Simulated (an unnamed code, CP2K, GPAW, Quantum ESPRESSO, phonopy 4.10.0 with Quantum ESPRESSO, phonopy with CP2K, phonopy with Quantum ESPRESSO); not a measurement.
# Ta: heat capacity C_V against temperature, fitted and tested on a withheld row

System: Ta, 1 Ta in the cell, space group Im-3m. Cell as run: a = 2.874, b = 2.874, c = 2.874 Å, angles 70.5, 109.5, 70.5°, 1 atoms.

Method: DFT PBE, plane waves, GBRV ultrasoft pseudopotentials (phonopy 4.10.0 with Quantum ESPRESSO 7.5). Settings shared by all rows: X PBE, P GBRV ultrasoft, cutoff 40 Ry, smearing width 0.00735 Ry, 5×5×5 k-mesh, own relaxed cell on, 3×3×3 supercell, displacement 0.02 Å, n displaced cells 1. These are harmonic frequencies at zero temperature: anharmonic shifts and linewidths and thermal expansion are left out. Spin-orbit coupling is left out, which can matter for the heavy elements here. The q mesh stands for a supercell only 8.6 Å across, so branches between the solved wavevectors are rough.

Harmonic thermodynamic functions per atom, summed by phonopy over a mesh off the zone centre; melting is ignored.

Computed values, one withheld:

```tsv
temperature (K)	heat capacity C_V (J/mol-atom/K)
0	0.00
50	11.35
100	19.98
200	23.55
300	24.31
400	?
500	24.71
600	24.78
700	24.82
800	24.85
900	24.87
1000	24.88
```

Q: Fit the rows given and predict the heat capacity C_V at temperature = 400 K.

**Law.** At high temperature the harmonic heat capacity approaches 3R as C_V = 3R (1 − Θ²/20T² + b/T⁴), a parabola in 1/T², with Θ the second-moment Debye temperature. Only rows above 0.85 × 3R are used. In symbols, C_V = c0 + c1 w + c2 w², w = 10⁴/T², with heat capacity C_V in J/mol-atom/K.

**Fit.** Least squares on 8 rows gives c0 = 24.9387, c1 = -5.7437 and c2 = 0.75575.

```tsv
temperature (K)	w	computed	fit	computed − fit
200	0.25	23.55	23.550	0.000
300	0.11111	24.31	24.310	0.000
500	0.04	24.71	24.710	0.000
600	0.027778	24.78	24.780	0.000
700	0.020408	24.82	24.822	-0.002
800	0.015625	24.85	24.849	0.001
900	0.012346	24.87	24.868	0.002
1000	0.01	24.88	24.881	-0.001
```

The intercept, 24.94, stands against 3R = 24.94 J/(mol K). From the linear term, Θ = √(−20 × 10⁴ c1 / c0) = 215 K.

**Prediction.** At temperature = 400 K, w = 0.0625, so the law predicts 24.583 J/mol-atom/K. The computed value is 24.58 J/mol-atom/K, within one unit of its last digit of the prediction. The row lies between fitted rows, so this is an interpolation. The miss is of the size of the rounding of the printed values.

Cost of the run (Quantum ESPRESSO, forces on displaced supercells, PBE, Ta, 1 atom in the unit cell, k-mesh 5×5×5, supercell 3×3×3): 8.7 min of wall time on 8 threads of AMD EPYC 9B14 (Zen 4), shared host.

[Host names and launcher messages were left out of these logs when they were recorded.]

[Logs are printed without paths, hosts, clocks, repeated set-up lines and the standing remarks that a program may print on its own settings, such as how far it seeks lower states.]

[Hosts, paths, dates, database ids (printed as entryN), source tags and the programs' standing remarks are cut or masked in the printed files.]
